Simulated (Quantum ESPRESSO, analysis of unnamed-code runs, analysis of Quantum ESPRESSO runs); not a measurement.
# Local vibrational mode of the N-H pair in ZnO (PBE) (Quantum ESPRESSO), part 2 of 3

Aim: the local vibrational mode of the N-H pair in ZnO, to be set beside the measurement. Set-up: PBE, GBRV 1.5 PBE, 72-site cell, PBE lattice, k: the zone centre alone, anharmonic cut along the mode. The model is a cell of 72 host atoms with N put on another atom's site and H put in between. The frequencies come from force constants among the defect atom and its neighbours, with the masses of the isotopes named.

Quantum ESPRESSO 7.5; PBE, GBRV 1.5 PBE, 72-site cell, PBE lattice, k: the zone centre alone, anharmonic cut along the mode.

So far: The structure; Relaxation, charge 0.

**2. Relaxation, charge 0 (continued)**

Level of this step: Quantum ESPRESSO plane-wave DFT, PBE, GBRV 1.5 PBE potentials; relaxation of all atoms of a defect supercell (Quantum ESPRESSO).

The steps of the relaxation (22 of 25):

| step | energy less that of the first step (eV) |
| --- | --- |
| 0 | 0.0000 |
| 1 | -0.1792 |
| 2 | -0.3136 |
| 3 | -0.4161 |
| 5 | -0.4727 |
| 6 | -0.4974 |
| 7 | -0.5107 |
| 8 | -0.5204 |
| 9 | -0.5270 |
| 10 | -0.5321 |
| 11 | -0.5351 |
| 13 | -0.5394 |
| 14 | -0.5405 |
| 15 | -0.5412 |
| 16 | -0.5418 |
| 17 | -0.5423 |
| 18 | -0.5427 |
| 19 | -0.5431 |
| 21 | -0.5437 |
| 22 | -0.5438 |
| 23 | -0.5439 |
| 24 | -0.5440 |

The atoms that moved most (Å):

| atom | dx | dy | dz | length |
| --- | --- | --- | --- | --- |
| N36 | 0.154 | 0.085 | -0.079 | 0.193 |
| H73 | 0.158 | 0.082 | -0.054 | 0.186 |
| Zn38 | 0.008 | -0.116 | 0.111 | 0.161 |
| Zn14 | 0.123 | 0.059 | -0.039 | 0.142 |
| Zn33 | -0.088 | -0.071 | -0.080 | 0.138 |
| Zn46 | -0.096 | 0.044 | 0.088 | 0.138 |
| O47 | -0.027 | 0.029 | 0.080 | 0.089 |
| O11 | -0.064 | -0.019 | -0.057 | 0.088 |

Neighbours of the ideal centre at the end:

| atom | distance (Å) |
| --- | --- |
| N36 | 0.330 |
| H73 | 0.708 |
| Zn38 | 2.000 |
| Zn46 | 2.004 |
| Zn33 | 2.007 |
| Zn14 | 2.390 |
| O68 | 2.868 |
| O60 | 2.871 |

Neighbours of the added atoms: H73: N36 1.04, Zn46 2.08, Zn38 2.10 Å.

**3. Atom Zn33 moved by 0.015 A along x**

Force constants come from the forces after small displacements; symmetry gives the rest. One such run is shown.

This step: Quantum ESPRESSO plane-wave DFT, PBE, GBRV 1.5 PBE potentials; single point of a defect supercell.

pw.in

```
&CONTROL
  calculation = 'scf'
  prefix = 'pwscf'
  outdir = './tmp'
  pseudo_dir = './pseudo'
  tprnfor = .true.
  disk_io = 'low'
/
&SYSTEM
  ibrav = 0
  nat = 73
  ntyp = 4
  ecutwfc = 45
  ecutrho = 360
  nbnd = 472
  occupations = 'smearing'
  smearing = 'fd'
  degauss = 0.00073499
  nosym = .true.
/
&ELECTRONS
  conv_thr = 1d-10
  electron_maxstep = 100
  mixing_beta = 0.5
/
ATOMIC_SPECIES
Zn    65.3800 zn_pbe_v1.uspp.F.UPF
O     15.9990 o_pbe_v1.2.uspp.F.UPF
N     14.0070 n_pbe_v1.2.uspp.F.UPF
H      1.0080 h_pbe_v1.4.uspp.F.UPF
CELL_PARAMETERS angstrom
   9.8424224608    0.0000000000    0.0000000000
  -4.9212112304    8.5237879669    0.0000000000
   0.0000000000    0.0000000000   10.5930620368
ATOMIC_POSITIONS crystal
Zn     0.1088081668    0.2198757752    0.2500346852
Zn     0.2208332550    0.1102640202    0.0005839968
[... 11 atom lines left out ...]
Zn     0.2365614408    0.4518036470    0.4957005516
[... 18 atom lines left out ...]
Zn     0.4344667805    0.5495123003    0.2427135690
[... 1 atom line left out ...]
O      0.5529488273    0.4424361209    0.1870235150
N      0.4657216847    0.5661072598    0.4339107401
[... 1 atom line left out ...]
Zn     0.5492998788    0.4310856883    0.5086107407
O      0.5564513381    0.4415434554    0.6957845081
[... 3 atom lines left out ...]
O      0.5528933087    0.7767036029    0.1870555116
[... 2 atom lines left out ...]
Zn     0.5489910147    0.7850139484    0.5091277713
[... 13 atom lines left out ...]
O      0.7756166593    0.5518028945    0.4414357855
[... 7 atom lines left out ...]
O      0.7752741814    0.8901617063    0.4415119459
[... 1 atom line left out ...]
Zn     0.8842265278    0.7754016735    0.5007829148
[... 2 atom lines left out ...]
H      0.5813245764    0.6251404290    0.4032247442
K_POINTS gamma
```

Command:

```bash
OMP_NUM_THREADS=1 pw.x -in pw.in > pw.out
```

Log:

```text
[banner, memory and clock lines left out]
          URL

     gamma-point specific algorithms are used

     G-vector sticks info

     bravais-lattice index     =            0
     lattice parameter (alat)  =      18.5995  a.u.
     unit-cell volume          =    5997.2583 (a.u.)^3
     number of atoms/cell      =           73
     number of atomic types    =            4
     number of electrons       =       936.00
     number of Kohn-Sham states=          472
     kinetic-energy cutoff     =      45.0000  Ry
     charge density cutoff     =     360.0000  Ry
     scf convergence threshold =      1.0E-10
     mixing beta               =       0.5000
     number of iterations used =            8  plain     mixing
     Exchange-correlation=  SLA  PW   PBX  PBC
                           (   1   4   3   4   0   0   0)

     celldm(1)=  18.599483  celldm(2)=   0.000000  celldm(3)=   0.000000
     celldm(4)=   0.000000  celldm(5)=   0.000000  celldm(6)=   0.000000

     crystal axes: (cart. coord. in units of alat)
               a(1) = (   1.000000   0.000000   0.000000 )
               a(2) = (  -0.500000   0.866025   0.000000 )
               a(3) = (   0.000000   0.000000   1.076266 )

     reciprocal axes: (cart. coord. in units 2 pi/alat)
               b(1) = (  1.000000  0.577350 -0.000000 )
               b(2) = (  0.000000  1.154701  0.000000 )
               b(3) = (  0.000000 -0.000000  0.929139 )

     PseudoPot. # 1 for Zn read from file:
     zn_pbe_v1.uspp.F.UPF
     Pseudo is Ultrasoft, Zval = 20.0
     Generated by new atomic code, or converted to UPF format
     Using radial grid of  943 points,  6 beta functions with:
                l(1) =   0
                l(2) =   0
                l(3) =   1
                l(4) =   1
                l(5) =   2
                l(6) =   2
     Q(r) pseudized with  8 coefficients,  rinner =    1.100   1.100   1.100
                                                       1.100   1.100

     PseudoPot. # 2 for O  read from file:
     o_pbe_v1.2.uspp.F.UPF
     Pseudo is Ultrasoft + core correction, Zval =  6.0
     Generated by new atomic code, or converted to UPF format
     Using radial grid of  737 points,  5 beta functions with:
                l(1) =   0
                l(2) =   0
                l(3) =   1
                l(4) =   1
                l(5) =   2
     Q(r) pseudized with  8 coefficients,  rinner =    0.900   0.900   0.900
                                                       0.900   0.900

     PseudoPot. # 3 for N  read from file:
     n_pbe_v1.2.uspp.F.UPF
     Pseudo is Ultrasoft + core correction, Zval =  5.0
     Generated by new atomic code, or converted to UPF format
     Using radial grid of  729 points,  4 beta functions with:
                l(1) =   0
                l(2) =   0
                l(3) =   1
                l(4) =   1
     Q(r) pseudized with  8 coefficients,  rinner =    0.900   0.900   0.900

     PseudoPot. # 4 for H  read from file:
     h_pbe_v1.4.uspp.F.UPF
     Pseudo is Ultrasoft, Zval =  1.0
     Generated by new atomic code, or converted to UPF format
     Using radial grid of  615 points,  2 beta functions with:
                l(1) =   0
                l(2) =   0
     Q(r) pseudized with  8 coefficients,  rinner =    0.700

     atomic species   valence    mass     pseudopotential
     Zn               20.00    65.38000     Zn( 1.00)
     O                 6.00    15.99900     O ( 1.00)
     N                 5.00    14.00700     N ( 1.00)
     H                 1.00     1.00800     H ( 1.00)

     No symmetry found

   Cartesian axes

     site n.     atom                  positions (alat units)
         1        Zn     tau(   1) = (  -0.0011297   0.1904180   0.2691038  )
         2        Zn     tau(   2) = (   0.1657012   0.0954914   0.0006285  )
         3        O      tau(   3) = (   0.1656441   0.0949520   0.2042345  )
         4        O      tau(   4) = (   0.0028729   0.1966760   0.4727439  )
         5        Zn     tau(   5) = (   0.0014611   0.1944495   0.8046642  )
         6        Zn     tau(   6) = (   0.1660015   0.0937879   0.5381076  )
         7        O      tau(   7) = (   0.1671616   0.0952034   0.7417472  )
         8        O      tau(   8) = (  -0.0000155   0.1915137   1.0084434  )
         9        Zn     tau(   9) = (  -0.1689409   0.4809556   0.2690530  )
        10        Zn     tau(  10) = (  -0.0016208   0.3838479  -0.0040797  )
        11        O      tau(  11) = (  -0.0064944   0.3810294   0.1987953  )
        12        O      tau(  12) = (  -0.1617374   0.4815314   0.4726752  )
        13        Zn     tau(  13) = (  -0.1641763   0.4813017   0.8047185  )
        14        Zn     tau(  14) = (   0.0106596   0.3912734   0.5335055  )
        15        O      tau(  15) = (   0.0038650   0.3870956   0.7376932  )
        16        O      tau(  16) = (  -0.1673767   0.4814263   1.0084514  )
        17        Zn     tau(  17) = (  -0.3356532   0.7684444   0.2694381  )
        18        Zn     tau(  18) = (  -0.1677280   0.6729417   0.0007421  )
        19        O      tau(  19) = (  -0.1682290   0.6731930   0.2043289  )
        20        O      tau(  20) = (  -0.3369269   0.7678557   0.4730573  )
[...]
ethr =  2.06E-05,  avg # of iterations =  6.0

     total energy              =  -17769.71774605 Ry
     estimated scf accuracy    <       0.08807141 Ry

     iteration #  5     ecut=    45.00 Ry     beta= 0.50
     Davidson diagonalization with overlap
     ethr =  9.41E-06,  avg # of iterations =  7.0

     total energy              =  -17769.72482451 Ry
     estimated scf accuracy    <       0.00872535 Ry

     iteration #  6     ecut=    45.00 Ry     beta= 0.50
     Davidson diagonalization with overlap
     ethr =  9.32E-07,  avg # of iterations =  2.0

     total energy              =  -17769.72605015 Ry
     estimated scf accuracy    <       0.00059018 Ry

     iteration #  7     ecut=    45.00 Ry     beta= 0.50
     Davidson diagonalization with overlap
     ethr =  6.31E-08,  avg # of iterations =  3.0

     total energy              =  -17769.72619102 Ry
     estimated scf accuracy    <       0.00006368 Ry

     iteration #  8     ecut=    45.00 Ry     beta= 0.50
     Davidson diagonalization with overlap
     ethr =  6.80E-09,  avg # of iterations =  3.0

     total energy              =  -17769.72620762 Ry
     estimated scf accuracy    <       0.00003255 Ry

     iteration #  9     ecut=    45.00 Ry     beta= 0.50
     Davidson diagonalization with overlap
     ethr =  3.48E-09,  avg # of iterations =  2.0

     total energy              =  -17769.72621069 Ry
     estimated scf accuracy    <       0.00000348 Ry

     iteration # 10     ecut=    45.00 Ry     beta= 0.50
     Davidson diagonalization with overlap
     ethr =  3.71E-10,  avg # of iterations =  3.0

     total energy              =  -17769.72621170 Ry
     estimated scf accuracy    <       0.00000033 Ry

     iteration # 11     ecut=    45.00 Ry     beta= 0.50
     Davidson diagonalization with overlap
     ethr =  3.58E-11,  avg # of iterations =  3.0

     total energy              =  -17769.72621175 Ry
     estimated scf accuracy    <       0.00000009 Ry

     iteration # 12     ecut=    45.00 Ry     beta= 0.50
     Davidson diagonalization with overlap
     ethr =  9.18E-12,  avg # of iterations =  2.0

     total energy              =  -17769.72621177 Ry
     estimated scf accuracy    <          4.1E-09 Ry

     iteration # 13     ecut=    45.00 Ry     beta= 0.50
     Davidson diagonalization with overlap
     ethr =  4.38E-13,  avg # of iterations =  4.0

     total energy              =  -17769.72621177 Ry
     estimated scf accuracy    <          2.1E-09 Ry

     iteration # 14     ecut=    45.00 Ry     beta= 0.50
     Davidson diagonalization with overlap
     ethr =  2.23E-13,  avg # of iterations =  3.0

     total energy              =  -17769.72621177 Ry
     estimated scf accuracy    <          3.7E-10 Ry

     iteration # 15     ecut=    45.00 Ry     beta= 0.50
     Davidson diagonalization with overlap
     ethr =  1.00E-13,  avg # of iterations =  2.0

     End of self-consistent calculation

          k = 0.0000 0.0000 0.0000 ( 15280 PWs)   bands (ev):

  -115.3774-115.2006-115.1876-115.1602-115.1426-115.1398-115.1395-115.1384
  -115.1382-115.1371-115.1368-115.1361-115.1337-115.1325-115.1302-115.1282
  -115.1269-115.1251-115.1250-115.1246-115.1243-115.1242-115.1206-115.1200
  -115.1181-115.1138-115.1137-115.1133-115.1132-115.1098-115.1082-115.1045
  -115.1019-115.1019-115.0885-115.0803 -69.5786 -69.5700 -69.5656 -69.4123
   -69.4012 -69.3992 -69.3870 -69.3663 -69.3654 -69.3547 -69.3491 -69.3444
   -69.3423 -69.3419 -69.3415 -69.3398 -69.3391 -69.3382 -69.3373 -69.3367
   -69.3361 -69.3354 -69.3346 -69.3343 -69.3341 -69.3339 -69.3338 -69.3334
   -69.3324 -69.3321 -69.3315 -69.3310 -69.3309 -69.3308 -69.3304 -69.3303
   -69.3298 -69.3291 -69.3286 -69.3284 -69.3278 -69.3276 -69.3275 -69.3272
   -69.3271 -69.3271 -69.3267 -69.3253 -69.3249 -69.3247 -69.3244 -69.3236
   -69.3220 -69.3219 -69.3211 -69.3206 -69.3200 -69.3192 -69.3191 -69.3186
   -69.3185 -69.3182 -69.3180 -69.3180 -69.3174 -69.3168 -69.3165 -69.3163
   -69.3158 -69.3157 -69.3156 -69.3145 -69.3145 -69.3137 -69.3136 -69.3130
   -69.3126 -69.3118 -69.3117 -69.3112 -69.3094 -69.3090 -69.3080 -69.3075
[...]
7.1038   7.1063   7.1083   7.1271   7.1369   7.1411   7.1469   7.1482
     7.1519   7.1543   7.1557   7.1606   7.1653   7.2823   7.3380   7.4677
     7.5060   7.5127   7.5164   7.5282   7.5298   7.5721   7.6511   7.7216
     7.7317   7.7325   7.7427   7.7895   7.8330   7.9260   7.9310   7.9429
     8.0917   8.2654   8.3192   8.3976   9.0713  11.6803  11.6965  12.4256

     the Fermi energy is     8.7755 ev

!    total energy              =  -17769.72621177 Ry
     estimated scf accuracy    <          5.0E-11 Ry
     smearing contrib. (-TS)   =      -0.00000000 Ry
     internal energy E=F+TS    =  -17769.72621177 Ry

     The total energy is F=E-TS. E is the sum of the following terms:
     one-electron contribution =  -14687.17446290 Ry
     hartree contribution      =    7720.19879972 Ry
     xc contribution           =   -1784.34460539 Ry
     ewald contribution        =   -9018.40594320 Ry

     convergence has been achieved in  15 iterations

     Forces acting on atoms (cartesian axes, Ry/au):

     atom    1 type  1   force =    -0.00014298    0.00075124   -0.00012278
     atom    2 type  1   force =    -0.00022878   -0.00010592    0.00021190
     atom    3 type  2   force =     0.00006194    0.00003241   -0.00000623
     atom    4 type  2   force =    -0.00010809   -0.00013273    0.00020240
     atom    5 type  1   force =    -0.00005381    0.00006084    0.00013973
     atom    6 type  1   force =    -0.00000822    0.00010577    0.00004520
     atom    7 type  2   force =     0.00010116    0.00015681    0.00000628
     atom    8 type  2   force =     0.00000268    0.00004339   -0.00007904
     atom    9 type  1   force =     0.00086840   -0.00020328   -0.00016291
     atom   10 type  1   force =     0.00029066    0.00021409    0.00080825
[...]
atom   69 type  1   force =     0.00000272   -0.00017845    0.00005455
     atom   70 type  1   force =     0.00012722    0.00017932    0.00010564
     atom   71 type  2   force =     0.00010049    0.00000125   -0.00024205
     atom   72 type  2   force =    -0.00012742    0.00000603    0.00011446
     atom   73 type  4   force =     0.00059288    0.00040297    0.00034492

     Total force =     0.008115     Total SCF correction =     0.000024
```

**4. Local vibrational modes**

Analysis of the runs above: force constants by central differences of Quantum ESPRESSO plane-wave DFT, PBE, GBRV 1.5 PBE potentials forces among the atoms nearest to a defect, the others at rest.

The modes with the largest weight on the probed atoms (the light atom of a pair), for the masses of each isotope. Modes of the displaced atoms (local only where they lie over the host's phonons):

| isotopes | mode (cm⁻¹) | share of the defect atoms |
| --- | --- | --- |
| H | 3304 | 0.933 |
| H | 734 | 0.916 |
| H | 652.2 | 0.701 |
| D | 2415 | 0.872 |
| D | 547.5 | 0.736 |
| D | 532.6 | 0.459 |

(Part 2 of 3 ends here.)

[Logs are printed without paths, hosts, clocks, repeated set-up lines and the standing remarks that a program may print on its own settings, such as how far it seeks lower states.]

[Hosts, paths, dates, database ids (printed as entryN), source tags and the programs' standing remarks are cut or masked in the printed files.]

[For some hosts the program warned that the k-mesh of the response run may be too coarse for force constants and the static dielectric constant; such warnings are not shown here.]
